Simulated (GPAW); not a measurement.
# Cost against accuracy in the optics of ZnSe (Stilleite), part 2 of 2

Settings are changed, step by step, from a base run on ZnSe (Stilleite).

GPAW 26.7.0; DFT, PBE, plane-wave PAW (GPAW data sets), scalar-relativistic, RPA, optical limit.

So far. Step 5 (Scissors of 3 eV): ε∞ goes from 6.82 to 4.67, at about the same cost with the bands' step included (this step alone took 17 s, against 17 s). Step 6 (ALDA kernel): ε∞ goes from 6.82 to 7.18, at about the same cost with the bands' step included (this step alone took 19 s, against 17 s).

## 7. ALDA kernel with scissors of 0.5 eV (continued)

Level of this step: DFT, PBE, plane-wave PAW (GPAW data sets), scalar-relativistic, linear-response TDDFT with the ALDA kernel, optical limit (GPAW).

The Im ε has structure finer than the step of the table below, so its rows give means over 0.5 eV, whole bins alone (the curve runs from 0 to 14.0 eV). Peaks (eV: height): base run 3.89: 7.13, 5.37: 13.6, 5.82: 12.0, 7.10: 6.78; ALDA kernel with scissors of 0.5 eV 4.38: 7.91, 5.87: 14.7, 6.28: 12.3, 7.55: 7.03.

The runs together. Table of Im ε by photon energy; means over each step:

```
photon energy (eV)  base run  ALDA kernel with scissors of 0.5 eV
               0.5    0.0580                               0.0336
               1.0     0.302                               0.0842
               1.5     0.700                                0.334
               2.0      1.55                                0.748
               2.5      1.82                                 1.66
               3.0      3.17                                 2.00
               3.5      5.40                                 3.52
               4.0      6.45                                 6.07
               4.5      5.68                                 7.11
               5.0      6.66                                 6.28
               5.5      11.4                                 7.68
               6.0      8.65                                 12.2
               6.5      4.68                                 8.56
               7.0      6.29                                 4.80
               7.5      5.41                                 6.58
               8.0      4.59                                 5.50
               8.5      3.51                                 4.68
               9.0      3.10                                 3.53
               9.5      2.21                                 3.08
              10.0      2.07                                 2.21
              10.5      2.00                                 2.14
              11.0      1.67                                 2.00
              11.5      1.36                                 1.62
              12.0      1.37                                 1.36
              12.5      1.16                                 1.34
              13.0     0.988                                 1.11
              13.5     0.834                                0.945
```

ε∞ goes from 6.82 to 6.57, at about the same cost with the bands' step included (this step alone took 19 s, against 17 s). Kernel and scissors change together here, so their effects are mixed.

## 8. ALDA kernel with scissors of 1 eV

df.py reads:

```python
from gpaw.response.df import DielectricFunction

df = DielectricFunction('full.gpw', frequencies={'type': 'nonlinear', 'domega0': 0.03, 'omega2': 8},
                        ecut=70,
                        eta=0.12,
                        nbands=36,
                        eshift=1,
                        txt='df.txt')
for direction in ['x']:
    df.get_dielectric_function(xc='ALDA', direction=direction, filename=f'df_{direction}.csv')
```

Started as:

```
> OMP_NUM_THREADS=1 python df.py
```

Numbers of over 12 decimals in the logs are rounded to 6 here.

What it wrote:

```text
Using integrator: PointIntegrator
NonLinearFrequencyDescriptor(from 0.000 to 53.489 eV, 474 points)
Nonperiodic BCs:  [False False False]
Using integrator: PointIntegrator
NonLinearFrequencyDescriptor(from 0.000 to 53.489 eV, 474 points)
Nonperiodic BCs:  [False False False]

Calculating chi0 body with:
    Ground state adapter containing:
    Number of spins: 1
    Number of kpoints: 2197
    Number of irreducible kpoints: 84
    Number of completely occupied states: 9
    Number of partially occupied states: 9

    Linear response parametrization:
    q_c: [0.0, 0.0, 0.0]
[...]
Calculating chi0 optical extensions with:
    Ground state adapter containing:
    Number of spins: 1
    Number of kpoints: 2197
    Number of irreducible kpoints: 84
    Number of completely occupied states: 9
    Number of partially occupied states: 9

    Linear response parametrization:
    Number of frequency points: 474
    Planewave cutoff: 70.0
    Number of bands: 36
    Number of planewaves: 59
    Broadening (eta): 0.12
Integrating chi0 head and wings.

Symmetries of q_c:
    Direct symmetries (Uq -> q): 24
    Indirect symmetries (TUq -> q): 24
In total 48 allowed symmetries.

84 groups of equivalent kpoints. 96.176604% reduction.

Integral kind: spectral function wings
```

It took 19 s on 1 thread of Arm Neoverse V1, shared host; peak memory 0.68 GiB.

This step gave:

```
electronic dielectric constant ε∞, mean over x, y and z (by symmetry where fewer were run) : 6.091
main peak of Im epsilon, first axis                                                        : 6.346 eV
```

The Im ε has structure finer than the step of the table below, so its rows give means over 0.5 eV, whole bins alone (the curve runs from 0 to 14.0 eV). Peaks (eV: height): base run 3.89: 7.13, 5.37: 13.6, 5.82: 12.0, 7.10: 6.78; ALDA kernel with scissors of 1 eV 4.89: 7.91, 6.33: 14.8, 6.76: 12.3, 8.09: 7.05.

The runs together. The Im ε by photon energy; means over each step:

```csv
photon energy (eV),base run,ALDA kernel with scissors of 1 eV
0.5,0.0580,0.0221
1.0,0.302,0.0494
1.5,0.700,0.0960
2.0,1.55,0.343
2.5,1.82,0.755
3.0,3.17,1.66
3.5,5.40,2.01
4.0,6.45,3.53
4.5,5.68,6.07
5.0,6.66,7.11
5.5,11.4,6.29
6.0,8.65,7.69
6.5,4.68,12.2
7.0,6.29,8.56
7.5,5.41,4.81
8.0,4.59,6.59
8.5,3.51,5.52
9.0,3.10,4.70
9.5,2.21,3.54
10.0,2.07,3.09
10.5,2.00,2.22
11.0,1.67,2.15
11.5,1.36,2.01
12.0,1.37,1.63
12.5,1.16,1.36
13.0,0.988,1.35
13.5,0.834,1.12
```

ε∞ goes from 6.82 to 6.09, at about the same cost with the bands' step included (this step alone took 19 s, against 17 s). Kernel and scissors change together here, so their effects are mixed.

## 9. Cost and result

Times include the step that made the bands; memory is that of the last step alone.

Times are for 1 thread of Arm Neoverse V1, shared host. The runs compared:

```csv
no.,run,"electronic dielectric constant ε∞, mean over x, y and z (by symmetry where fewer were run)",time,memory (GiB)
1,"dielectric function, RPA",6.822,4.1 min,0.3
2,scissors of 2 eV,5.157,4.1 min,0.3
3,scissors of 3 eV,4.672,4.1 min,0.3
4,ALDA kernel,7.183,4.2 min,0.68
5,ALDA kernel with scissors of 0.5 eV,6.571,4.2 min,0.68
6,ALDA kernel with scissors of 1 eV,6.091,4.2 min,0.68
```

## 10. Results

| Item | Value |
| --- | --- |
| electronic dielectric constant ε∞, mean over x, y and z (by symmetry where fewer were run) (RPA) | 6.82 |

ε∞ moves most in “scissors of 3 eV” (-32 %), “scissors of 2 eV” (-24 %) and “ALDA kernel with scissors of 1 eV” (-11 %). On the mesh the gap is 1.30 eV and the least direct gap 1.30 eV. Across the runs of step 9 the electronic dielectric constant ε∞, mean over x, y and z (by symmetry where fewer were run) runs from 4.67 (scissors of 3 eV) to 7.18 (ALDA kernel). In the base spectrum excitons and phonon-assisted transitions are missing; PBE gaps are as a rule too small, which pulls the onset down and ε∞ up. In this version of GPAW the matrix elements of the optical limit are incomplete, which can lower ε − 1 by up to a tenth where first-row anions or d states rule, and shift it by more in d metals. In the base run the sum runs over mesh points 0.15 Å⁻¹ apart with no interpolation, so peaks are partly noise of the mesh; over so small a direct gap single mesh points weigh heavily, so ε∞, n and their changes from run to run can be far off.

[Machine, clock and banner lines and Python warnings are left out of the logs.]

[Logs are printed without paths, hosts, clocks, repeated set-up lines and the standing remarks that a program may print on its own settings, such as how far it seeks lower states.]

[Hosts, paths, dates, database ids (printed as entryN), source tags and the programs' standing remarks are cut or masked in the printed files.]
